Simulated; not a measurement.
# In2O3 (R-3c): C_In, q = 0

Wanted: the geometry of C_In at charge 0 in In2O3 (R-3c), and the states that it brings. We take a cell of 80 host atoms with 1 In taken out and 1 C put in.

Method: plane-wave PAW DFT, r2SCAN; relaxation and single points of a defect supercell.

### Step 1. The starting structure

The cell holds 80 atoms: 31 In, 1 C and 48 O. Cell: a = 11.607 Å, b = 11.607 Å, c = 11.607 Å, α = 56.7°, β = 56.7°, γ = 56.7°. It derives from In2O3 (space group R-3c). Nearest the centre at fractional (0.429, 0.429, 0.429): C2 at 0.00 Å, O50 at 2.13 Å, O28 at 2.13 Å, O19 at 2.13 Å, O27 at 2.26 Å, O16 at 2.26 Å, O45 at 2.26 Å, In1 at 3.12 Å.

Known beforehand: the electronic dielectric constant, (5.22, 5.22, 4.98), and the static one, (12.14, 12.14, 15.15), computed on the host (DFPT, PBEsol, on the r2SCAN cell), and a cell off the functional's own equilibrium shifts the ionic part.

The cell's shortest repeat is 11.0 Å.

The total moment is held at 1 μB.

### Step 2. Geometry, r2SCAN

Random displacements of about 0.05 Å break the site symmetry at the start, so that the relaxation can reach a distorted minimum if there is one. Forces are taken at one point at (¼, ¼, ¼). The electron count is odd, so at least one spin is unpaired; this run locks the moment at 1 μB.

Input file q0_M1.relax/input.yaml:

```yaml
crystal:
  lattice:
    - [5.50869548, 3.18044685, 9.70899349]
    - [-5.50869548, 3.18044685, 9.70899349]
    - [0.0, -6.36089361, 9.70899352]
  atoms:
    - { symbol: In, position: [0.32146711, 0.32146711, 0.32146711] }
    - { symbol: C, position: [0.42853289, 0.42853289, 0.42853289] }
    - { symbol: In, position: [0.17853289, 0.17853289, 0.17853289] }
    - { symbol: In, position: [0.07146711, 0.07146711, 0.07146711] }
    - { symbol: O, position: [0.02329444, 0.375, 0.22670556] }
    - { symbol: O, position: [0.375, 0.22670556, 0.02329444] }
    - { symbol: O, position: [0.22670556, 0.02329444, 0.375] }
    - { symbol: O, position: [0.47670556, 0.125, 0.27329444] }
    - { symbol: O, position: [0.27329444, 0.47670556, 0.125] }
    - { symbol: O, position: [0.125, 0.27329444, 0.47670556] }
    - { symbol: In, position: [0.32146711, 0.32146711, 0.82146711] }
    - { symbol: In, position: [0.42853289, 0.42853289, 0.92853289] }
    - { symbol: In, position: [0.17853289, 0.17853289, 0.67853289] }
    - { symbol: In, position: [0.07146711, 0.07146711, 0.57146711] }
    - { symbol: O, position: [0.02329444, 0.375, 0.72670556] }
    - { symbol: O, position: [0.375, 0.22670556, 0.52329444] }
    - { symbol: O, position: [0.22670556, 0.02329444, 0.875] }
    - { symbol: O, position: [0.47670556, 0.125, 0.77329444] }
    - { symbol: O, position: [0.27329444, 0.47670556, 0.625] }
    - { symbol: O, position: [0.125, 0.27329444, 0.97670556] }
    - { symbol: In, position: [0.32146711, 0.82146711, 0.32146711] }
    - { symbol: In, position: [0.42853289, 0.92853289, 0.42853289] }
    - { symbol: In, position: [0.17853289, 0.67853289, 0.17853289] }
    - { symbol: In, position: [0.07146711, 0.57146711, 0.07146711] }
    - { symbol: O, position: [0.02329444, 0.875, 0.22670556] }
    - { symbol: O, position: [0.375, 0.72670556, 0.02329444] }
    - { symbol: O, position: [0.22670556, 0.52329444, 0.375] }
    - { symbol: O, position: [0.47670556, 0.625, 0.27329444] }
    - { symbol: O, position: [0.27329444, 0.97670556, 0.125] }
    - { symbol: O, position: [0.125, 0.77329444, 0.47670556] }
    - { symbol: In, position: [0.32146711, 0.82146711, 0.82146711] }
    - { symbol: In, position: [0.42853289, 0.92853289, 0.92853289] }
    - { symbol: In, position: [0.17853289, 0.67853289, 0.67853289] }
    - { symbol: In, position: [0.07146711, 0.57146711, 0.57146711] }
    - { symbol: O, position: [0.02329444, 0.875, 0.72670556] }
    - { symbol: O, position: [0.375, 0.72670556, 0.52329444] }
    - { symbol: O, position: [0.22670556, 0.52329444, 0.875] }
    - { symbol: O, position: [0.47670556, 0.625, 0.77329444] }
    - { symbol: O, position: [0.27329444, 0.97670556, 0.625] }
    - { symbol: O, position: [0.125, 0.77329444, 0.97670556] }
    - { symbol: In, position: [0.82146711, 0.32146711, 0.32146711] }
    - { symbol: In, position: [0.92853289, 0.42853289, 0.42853289] }
    - { symbol: In, position: [0.67853289, 0.17853289, 0.17853289] }
    - { symbol: In, position: [0.57146711, 0.07146711, 0.07146711] }
    - { symbol: O, position: [0.52329444, 0.375, 0.22670556] }
    - { symbol: O, position: [0.875, 0.22670556, 0.02329444] }
    - { symbol: O, position: [0.72670556, 0.02329444, 0.375] }
    - { symbol: O, position: [0.97670556, 0.125, 0.27329444] }
    - { symbol: O, position: [0.77329444, 0.47670556, 0.125] }
    - { symbol: O, position: [0.625, 0.27329444, 0.47670556] }
    - { symbol: In, position: [0.82146711, 0.32146711, 0.82146711] }
    - { symbol: In, position: [0.92853289, 0.42853289, 0.92853289] }
    - { symbol: In, position: [0.67853289, 0.17853289, 0.67853289] }
    - { symbol: In, position: [0.57146711, 0.07146711, 0.57146711] }
    - { symbol: O, position: [0.52329444, 0.375, 0.72670556] }
    - { symbol: O, position: [0.875, 0.22670556, 0.52329444] }
    - { symbol: O, position: [0.72670556, 0.02329444, 0.875] }
    - { symbol: O, position: [0.97670556, 0.125, 0.77329444] }
    - { symbol: O, position: [0.77329444, 0.47670556, 0.625] }
    - { symbol: O, position: [0.625, 0.27329444, 0.97670556] }
    - { symbol: In, position: [0.82146711, 0.82146711, 0.32146711] }
    - { symbol: In, position: [0.92853289, 0.92853289, 0.42853289] }
    - { symbol: In, position: [0.67853289, 0.67853289, 0.17853289] }
    - { symbol: In, position: [0.57146711, 0.57146711, 0.07146711] }
    - { symbol: O, position: [0.52329444, 0.875, 0.22670556] }
    - { symbol: O, position: [0.875, 0.72670556, 0.02329444] }
    - { symbol: O, position: [0.72670556, 0.52329444, 0.375] }
    - { symbol: O, position: [0.97670556, 0.625, 0.27329444] }
    - { symbol: O, position: [0.77329444, 0.97670556, 0.125] }
    - { symbol: O, position: [0.625, 0.77329444, 0.47670556] }
    - { symbol: In, position: [0.82146711, 0.82146711, 0.82146711] }
    - { symbol: In, position: [0.92853289, 0.92853289, 0.92853289] }
    - { symbol: In, position: [0.67853289, 0.67853289, 0.67853289] }
    - { symbol: In, position: [0.57146711, 0.57146711, 0.57146711] }
    - { symbol: O, position: [0.52329444, 0.875, 0.72670556] }
    - { symbol: O, position: [0.875, 0.72670556, 0.52329444] }
    - { symbol: O, position: [0.72670556, 0.52329444, 0.875] }
    - { symbol: O, position: [0.97670556, 0.625, 0.77329444] }
    - { symbol: O, position: [0.77329444, 0.97670556, 0.625] }
    - { symbol: O, position: [0.625, 0.77329444, 0.97670556] }
  host:
    repeats: [2, 2, 2]
    atoms:
      - { symbol: In, position: [0.64293421, 0.64293421, 0.64293421] }
      - { symbol: In, position: [0.85706579, 0.85706579, 0.85706579] }
      # ... 8 more atoms of the perfect host
basis:
  ecutwfc: 500
  xc_grid: 2
hamiltonian:
  xc: r2scan
  pseudopotentials: { kind: paw, paw: { folder: soft_1 } }
kpoints:
  mp_grid: { grid: [1, 1, 1], shift: [0.25, 0.25, 0.25] }
magnetization:
  spin_polarized: true
  initial_magnetization: 1
  spin_locking: { lock_magnetization: hard }
scf:
  occupations: { method: fixed }
  max_iter: 80
output:
  forces: true
  charged_corrections:
    epsilon: [5.22, 5.22, 4.98]
    static_epsilon: [12.14, 12.14, 15.15]
    defect_position: [0.428533, 0.428533, 0.428533]
relax:
  f_tol: 0.02
  max_steps: 80
  random_displacement: { amplitude: 0.05, seed: 67 }
checkpoint:
  write: "../q0_M1.relax.run"
  compress: false
  write_wavefunctions: true
  write_every: 100000
```

Launch:

```bash
dft run input.yaml --threads 4 --pin off --max-ram 15073MiB --backend cpu --events-out ev --progress --plain --runs-dir out
```

Numbers of over 12 decimals in the logs are rounded to 6 here.

The log of the run:

```text
[... repeated set-up lines and file paths are left out, and long positions are rounded to six places ...]
Warning: This run holds its total moment fixed (magnetization.spin_locking.lock_magnetization: hard) and mixes its density by anderson or broyden (scf.mixing.algorithm, typed or taken by auto). [...]
Engine: dft, aarch64-unknown-linux-gnu
Pseudopotentials: kind: paw
Pseudopotential: In, paw, valence charge 13, recommended cutoff 500 eV (meta_gga), soft_1/In.paw
Pseudopotential: C, paw, valence charge 4, recommended cutoff 500 eV (meta_gga), soft_1/C.paw
Pseudopotential: O, paw, valence charge 6, recommended cutoff 500 eV (meta_gga), soft_1/O.paw
Functional definition: r2SCAN
  parameter k0 = 0.174
  parameter k1 = 0.065
  parameter a1 = 4.9479
  exchange = r2scan_x(k0 = k0, k1 = k1, a1 = a1)
  correlation = r2scan_c
Crystal: 80 atoms, lattice volume = 1020.616 Å³
Basis set: ecut = 500 eV, 25859 PW (Γ), exchange–correlation on 180×180×180 points (8 copies of the dense FFT grid, shifted against one another)
Bands: 428, of which v1, the nominal top of the filled ones, is band 348 counted from 1 (347 counted from 0)
Symmetry: 1 space group operations
k-points: 1
Non-local potential: In, projectors of the file, l = 0: 2, l = 1: 2, l = 2: 2, l = 3: 1
Non-local potential: C, projectors of the file, l = 0: 2, l = 1: 2, l = 2: 1
Non-local potential: O, projectors of the file, l = 0: 2, l = 1: 2, l = 2: 1
PAW form: soft (Blöchl's): semilocal exchange-correlation on the pseudo side does not see the compensation charge
PAW frozen core: In, regenerated for the run's functional (the file was generated under x = pbe(κ = 0.804, μ = 0.219515), c = pbe(β = 0.066725))
PAW frozen core: C, regenerated for the run's functional (the file was generated under x = pbe(κ = 0.804, μ = 0.219515), c = pbe(β = 0.066725))
PAW frozen core: O, regenerated for the run's functional (the file was generated under x = pbe(κ = 0.804, μ = 0.219515), c = pbe(β = 0.066725))
PAW one-centre angular grid: In, 590 points (default); XC on 160 Gauss nodes
PAW one-centre angular grid: C, 302 points (default); XC on 219 of its mesh's 2255 points in the sphere
PAW one-centre angular grid: O, 302 points (default); XC on 160 Gauss nodes
Initial density: superposition of atomic densities (chi_scale 0.1, normalization cell, long waves kept (reshape's long-wave potential 0.45 eV rms))
Starting moments: Σ|m| = 1 μB on 80 of 80 sites
Initial wavefunctions: pseudopotential atomic-orbital guess
Functional: x = r2scan, c = r2scan; τ floored in thin density (d = 2e-4 eV/Å³)
SCF iter   1: F=—  HF=-201531.448968 eV  |F-HF|=—  |Δ(HF+E_count)|=         —  Δρ=4.04e-2 (↑3.89e-2 ↓4.04e-2)  dr2=7.30e1  dr2_τ=1.07e0  dr2_m=1.19e-2  M=1.000 μB ∫|m|=1.011 μB  β_m=1.20  ethr=3.10e-3  ⟨swp⟩=5.0  Hψ=2471  notcnv=0  defer=156
preconditioner: auto → Resta (q_TF=auto, 2.559 Å⁻¹)  ε∞=4.0  [insulator: Δε(μ)=0.757 eV  Ē_g=17.637 eV  n_scr=294 (ndim 8)  ℏωp=30.6 eV  f_vac=0.001  ε∞_Penn≈4.0]
spin=Collinear: Resta preconditioning applied to the charge; magnetization (m = ρ↑ − ρ↓) channel mixes plain (no charge-response kernel on spin).
SCF iter   2: F=—  HF=-201523.129143 eV  |F-HF|=—  |Δ(HF+E_count)|=    8.32e0  Δρ=2.67e-2 (↑2.65e-2 ↓2.67e-2)  dr2=2.48e1  dr2_τ=1.40e-1  dr2_m=5.59e-2  M=1.000 μB ∫|m|=1.068 μB  β_m=1.20  ethr=3.10e-3  ⟨swp⟩=2.0  Hψ=1232  notcnv=0  defer=156  κ⁻¹=1.0e0(r=1)
SCF iter   3: F=—  HF=-201520.150646 eV  |F-HF|=—  |Δ(HF+E_count)|=    2.98e0  Δρ=1.32e-2 (↑1.32e-2 ↓1.32e-2)  dr2=4.63e0  dr2_τ=6.22e-2  dr2_m=3.07e-2  M=1.000 μB ∫|m|=1.241 μB  β_m=1.20  ethr=3.10e-3  ⟨swp⟩=3.0  Hψ=1393  notcnv=0  defer=154  κ⁻¹=8.8e-2(r=2)
SCF iter   4: F=—  HF=-201519.783187 eV  |F-HF|=—  |Δ(HF+E_count)|=   3.67e-1  Δρ=6.97e-3 (↑6.82e-3 ↓6.97e-3)  dr2=1.34e0  dr2_τ=2.13e-2  dr2_m=3.49e-3  M=1.000 μB ∫|m|=1.171 μB  β_m=1.20  ethr=6.66e-4  ⟨swp⟩=2.0  Hψ=1077  notcnv=0  defer=157  κ⁻¹=2.7e-2(r=3)
SCF iter   5: F=—  HF=-201519.696893 eV  |F-HF|=—  |Δ(HF+E_count)|=   8.63e-2  Δρ=2.16e-3 (↑2.16e-3 ↓2.09e-3)  dr2=1.40e-1  dr2_τ=2.55e-3  dr2_m=1.99e-3  M=1.000 μB ∫|m|=1.197 μB  β_m=1.20  ethr=1.92e-4  ⟨swp⟩=2.5  Hψ=1224  notcnv=0  defer=157  κ⁻¹=2.9e-3(r=4)
SCF iter   6: F=—  HF=-201519.731275 eV  |F-HF|=—  |Δ(HF+E_count)|=   3.44e-2  Δρ=1.37e-3 (↑1.37e-3 ↓1.37e-3)  dr2=5.22e-2  dr2_τ=7.71e-4  dr2_m=2.04e-4  M=1.000 μB ∫|m|=1.215 μB  β_m=1.20  ethr=2.01e-5  ⟨swp⟩=2.5  Hψ=1166  notcnv=0  defer=157  κ⁻¹=6.3e-4(r=5)
SCF iter   7: F=—  HF=-201519.756337 eV  |F-HF|=—  |Δ(HF+E_count)|=   2.51e-2  Δρ=6.30e-4 (↑6.30e-4 ↓5.73e-4)  dr2=1.04e-2  dr2_τ=1.22e-4  dr2_m=2.10e-4  M=1.000 μB ∫|m|=1.226 μB  β_m=1.20  ethr=7.51e-6  ⟨swp⟩=2.0  Hψ=1155  notcnv=0  defer=157  κ⁻¹=1.5e-4(r=6)
SCF iter   8: F=—  HF=-201519.759092 eV  |F-HF|=—  |Δ(HF+E_count)|=   2.76e-3  Δρ=2.42e-4 (↑2.35e-4 ↓2.42e-4)  dr2=1.71e-3  dr2_τ=2.58e-5  dr2_m=2.35e-5  M=1.000 μB ∫|m|=1.227 μB  β_m=1.20  ethr=1.50e-6  ⟨swp⟩=2.0  Hψ=1165  notcnv=0  defer=157  κ⁻¹=3.8e-5(r=7)
SCF iter   9: F=—  HF=-201519.760507 eV  |F-HF|=—  |Δ(HF+E_count)|=   1.42e-3  Δρ=1.34e-4 (↑1.33e-4 ↓1.34e-4)  dr2=4.99e-4  dr2_τ=8.15e-6  dr2_m=3.19e-6  M=1.000 μB ∫|m|=1.229 μB  β_m=1.20  ethr=2.46e-7  ⟨swp⟩=2.0  Hψ=1400  notcnv=0  defer=153  κ⁻¹=5.9e-6(r=8)
[...]
relax step   7: F+E_penalty+E_count = -201528.58388862 eV  Δ(F+E_penalty+E_count) = -8.080e-1 eV  max|allowed force component| = 2.347e0 eV/Å  Δτ_max = 0.1956 Å  (7 SCF iters, dr2 threshold 1.00e-4 eV, accepted)
relax step   8: F+E_penalty+E_count = -201528.83625671 eV  Δ(F+E_penalty+E_count) = -2.524e-1 eV  max|allowed force component| = 1.906e0 eV/Å  Δτ_max = 0.1951 Å  (7 SCF iters, dr2 threshold 1.00e-4 eV, accepted)
relax step   9: F+E_penalty+E_count = -201528.87439847 eV  Δ(F+E_penalty+E_count) = -3.814e-2 eV  max|allowed force component| = 2.288e0 eV/Å  Δτ_max = 0.2000 Å  (9 SCF iters, dr2 threshold 1.00e-4 eV, accepted)
relax step  10: F+E_penalty+E_count = -201529.14965462 eV  Δ(F+E_penalty+E_count) = -2.753e-1 eV  max|allowed force component| = 1.710e-1 eV/Å  Δτ_max = 0.1434 Å  (7 SCF iters, dr2 threshold 1.00e-4 eV, accepted)
relax step  11: F+E_penalty+E_count = -201529.15780745 eV  Δ(F+E_penalty+E_count) = -8.153e-3 eV  max|allowed force component| = 5.623e-2 eV/Å  Δτ_max = 0.0303 Å  (8 SCF iters, dr2 threshold 1.83e-6 eV, accepted)
[...]
relax step  12: F+E_penalty+E_count = -201529.15904217 eV  Δ(F+E_penalty+E_count) = -1.235e-3 eV  max|allowed force component| = 6.789e-3 eV/Å  Δτ_max = 0.0067 Å  (8 SCF iters, accepted)
NSCF: frozen V_eff on 1 k-points
the band table was solved once a step of the walk had ended and its energy, with any forces and stress, was formed, with the checks that follow a solve (3313 applications of the Hamiltonian). They found nothing against the state; [...]
iter 1 solved again at ethr=9.49e-12 eV; its pass at ethr=3.10e-3 eV (dr2=6.60e-8 eV) is discarded
SCF iter   1: F=—  HF=-201529.159042 eV  |F-HF|=—  |Δ(HF+E_count)|=         —  Δρ=1.87e-6 (↑1.87e-6 ↓1.85e-6)  dr2=6.59e-8  dr2_τ=1.54e-9  dr2_m=3.29e-10  M=1.000 μB ∫|m|=1.086 μB  β_m=1.20  ethr=9.49e-12  ⟨swp⟩=1.0  Hψ=2380  notcnv=0
SCF iter   2: F=-201529.159042 eV  HF=-201529.159042 eV  |F-HF|=9.82e-8  |Δ(HF+E_count)|=   9.86e-8  Δρ=1.41e-6 (↑1.41e-6 ↓1.41e-6)  dr2=4.14e-8  dr2_τ=8.48e-10  dr2_m=1.19e-11  M=1.000 μB ∫|m|=1.086 μB  ethr=9.48e-12  ⟨swp⟩=3.0  Hψ=1707  notcnv=0
SCF 13 converged in 2 iterations: F = -201529.159042 eV  dr2 = 4.14e-8
NSCF: frozen V_eff on 1 k-points
the band table was solved once a step of the walk had ended and its energy, with any forces and stress, was formed, with the checks that follow a solve (2364 applications of the Hamiltonian). They found nothing against the state; [...]
SCF converged after 2 iterations
Stability not checked: this state was not tested for a lower state beside it, because the mixer in use, unlike msr1, does not test its closes by its own steps (another_mixer; see scf.mixing.algorithm and scf.lower_state_search)
Magnetization: 1.0000 μB (348.0000 up, 347.0000 down)
Absolute magnetization: 1.0565 μB (∫|ρ↑−ρ↓|, with the PAW one-centre terms)
Spin contamination: 0.0002 ħ² per cell (⟨S²⟩ above its minimum at these occupations)
Per-site moments (μB) at R_I (Å): [(0.00378633, 0.883670), (0.00288406, 0.536019), (0.00409061, 0.878600), [... 77 left out ...]
Free energy (F): -201529.159042 eV
Harris-Foulkes:  -201529.159042 eV  (|F-HF|=9.82e-8)
Internal energy: -201529.159042 eV  (E = F + TS)
E sigma→0 (E₀):  -201529.159042 eV
Fermi energy:    10.349883 (↑ 10.349883, ↓ 8.551188) eV
--- Per-component energies (eV) ---
  E_band       = -393.673978
  E_kinetic    = 15066.167131
  E_local      = -45027.692382  (includes V_loc(G=0)·N_el)
  E_nonlocal   = 12750.278458
  E_hartree    = 17706.424903
  E_xc         = -7478.909465
  E_vxc        = -7820.493818  (∫ρ·V_xc dr)
  E_paw        = -139469.638856  (= ΣΔE_a)
  E_vpaw       = -11279.731056  (= ΣTr[D̂ρ^β])
  E_aug_tail   = 0.009885  (compensation charges beyond the density's cutoff)
  E_vtau       = 504.937903  (kinetic-family band-sum trace: ∫τ·v_τ [+ j·A + Jᵃ·Aᵃ] dr)
  E_ewald      = -55104.172805
  E_core_change = 28.374089  (= ΣΔE_core)
  E_smearing   = -0.000000  (= −TS)
  E_closure    = -0.000000  (closes the sum)
  Σ components = -201529.159042   (vs F -201529.159042, Δ=0.00e0)
--- Forces (eV/Å), atoms counted from 1 ---
  atom   1  In     0.00011923     0.00013293     0.00502855
  atom   2  C      0.00138682     0.00116632     0.00295563
  [... 13 atoms left out ...]
  atom  16  O     -0.00034855    -0.00041300    -0.00041957
  [... 2 atoms left out ...]
  atom  19  O      0.00330776     0.00556119    -0.00008680
  [... 7 atoms left out ...]
  atom  27  O     -0.00064217     0.00064156     0.00020093
  atom  28  O      0.00154070    -0.00631379    -0.00025367
  [... 5 atoms left out ...]
  atom  34  In    -0.00123100    -0.00067692    -0.00097698
  [... 10 atoms left out ...]
  atom  45  O      0.00010658    -0.00019307    -0.00004532
  [... 4 atoms left out ...]
  atom  50  O     -0.00678218    -0.00019287    -0.00053183
  [... 13 atoms left out ...]
  atom  64  In     0.00109286     0.00082954    -0.00053215
  [... 16 atoms left out ...]
  max |Σ_I F_I| component: 1.19e-4 eV/Å
--- Band table (eV) ---
  k-point 0 ↑: bands = ["-14.6246", "-11.5485", "-11.5479", "-10.2076", [... 420 left out ...] "19.4695", "19.5398", "19.6238", "19.6802"]
  k-point 0 ↓: bands = ["-14.6152", "-11.5424", "-11.5417", "-10.1919", [... 420 left out ...] "19.5002", "19.5726", "19.6568", "19.7124"]
--- Relaxed structure (12 steps of the walk, 12 accepted, 0 SCFs on fresh bases) ---
  F+E_penalty+E_count = -201529.15904217 eV   max|allowed force component| = 6.789e-3 eV/Å
  atoms:
    - { symbol: In, position: [0.327244, 0.326789, 0.327557] }
    - { symbol: C, position: [0.459090, 0.458630, 0.459421] }
    [... 13 atoms left out ...]
    - { symbol: O, position: [0.370811, 0.208068, 0.528430] }
    [... 2 atoms left out ...]
    - { symbol: O, position: [0.339340, 0.463930, 0.575398] }
    [... 7 atoms left out ...]
    - { symbol: O, position: [0.208512, 0.527654, 0.371120] }
    - { symbol: O, position: [0.464408, 0.574610, 0.339672] }
    [... 5 atoms left out ...]
    - { symbol: In, position: [0.074946, 0.572411, 0.560504] }
    [... 10 atoms left out ...]
    - { symbol: O, position: [0.528117, 0.370358, 0.208827] }
    [... 4 atoms left out ...]
    - { symbol: O, position: [0.575082, 0.338885, 0.464728] }
    [... 13 atoms left out ...]
    - { symbol: In, position: [0.572866, 0.559744, 0.075243] }
    [... 16 atoms left out ...]
```

The job ended after 20 min (4 threads of Arm Neoverse V1, shared host; peak memory 6.6 GiB).

Relaxation path:

| step | energy less that of the first step (eV) | largest force component (eV/Å) |
| --- | --- | --- |
| 1 | 0.0000 | 1.5809 |
| 2 | -1.7487 | 1.1574 |
| 3 | -2.6251 | 2.1686 |
| 4 | -3.9439 | 3.8524 |
| 5 | -6.0870 | 3.7412 |
| 6 | -8.0151 | 3.2842 |
| 7 | -8.8231 | 2.3472 |
| 8 | -9.0755 | 1.9063 |
| 9 | -9.1136 | 2.2876 |
| 10 | -9.3889 | 0.1710 |
| 11 | -9.3970 | 0.0562 |
| 12 | -9.3983 | 0.0068 |

The atoms that moved most (Å, from the sites as typed, ahead of the random displacement, the mean shift of all atoms taken out):

| atom | dx | dy | dz | length |
| --- | --- | --- | --- | --- |
| C2 | 0.000 | 0.000 | 0.888 | 0.888 |
| O28 | 0.207 | -0.618 | 0.035 | 0.653 |
| O19 | 0.432 | 0.488 | 0.035 | 0.653 |
| O50 | -0.639 | 0.129 | 0.035 | 0.653 |
| O27 | -0.127 | -0.016 | -0.173 | 0.215 |
| O45 | 0.050 | 0.118 | -0.173 | 0.215 |
| O16 | 0.077 | -0.102 | -0.173 | 0.215 |
| In1 | 0.000 | 0.000 | 0.166 | 0.166 |

The largest force component ends at 0.0068 eV/Å, within the tolerance of 0.02 eV/Å. The energy fell by 9.40 eV, counted from the randomly displaced start.

Neighbours of C2 at the end:

| atom | distance (Å) |
| --- | --- |
| O19 | 1.299 |
| O28 | 1.299 |
| O50 | 1.299 |
| O55 | 3.118 |
| O67 | 3.118 |
| O36 | 3.118 |
| O16 | 3.156 |
| O45 | 3.157 |
| O27 | 3.157 |

Among the atoms that came to bonding distance: O19–C2 1.30 Å (from 2.13); O28–C2 1.30 Å (from 2.13); O50–C2 1.30 Å (from 2.13).

(Continued in part 2 of 2.)

[Logs are printed without paths, hosts, clocks, repeated set-up lines and the standing remarks that a program may print on its own settings, such as how far it seeks lower states.]

[Hosts, paths, dates, database ids (printed as entryN), source tags and the programs' standing remarks are cut or masked in the printed files.]

[A defect's name tells the site on which it was built; relaxed atoms can leave that site.]

[For some hosts the program warned that the k-mesh of the response run may be too coarse for force constants and the static dielectric constant; such warnings are not shown here.]
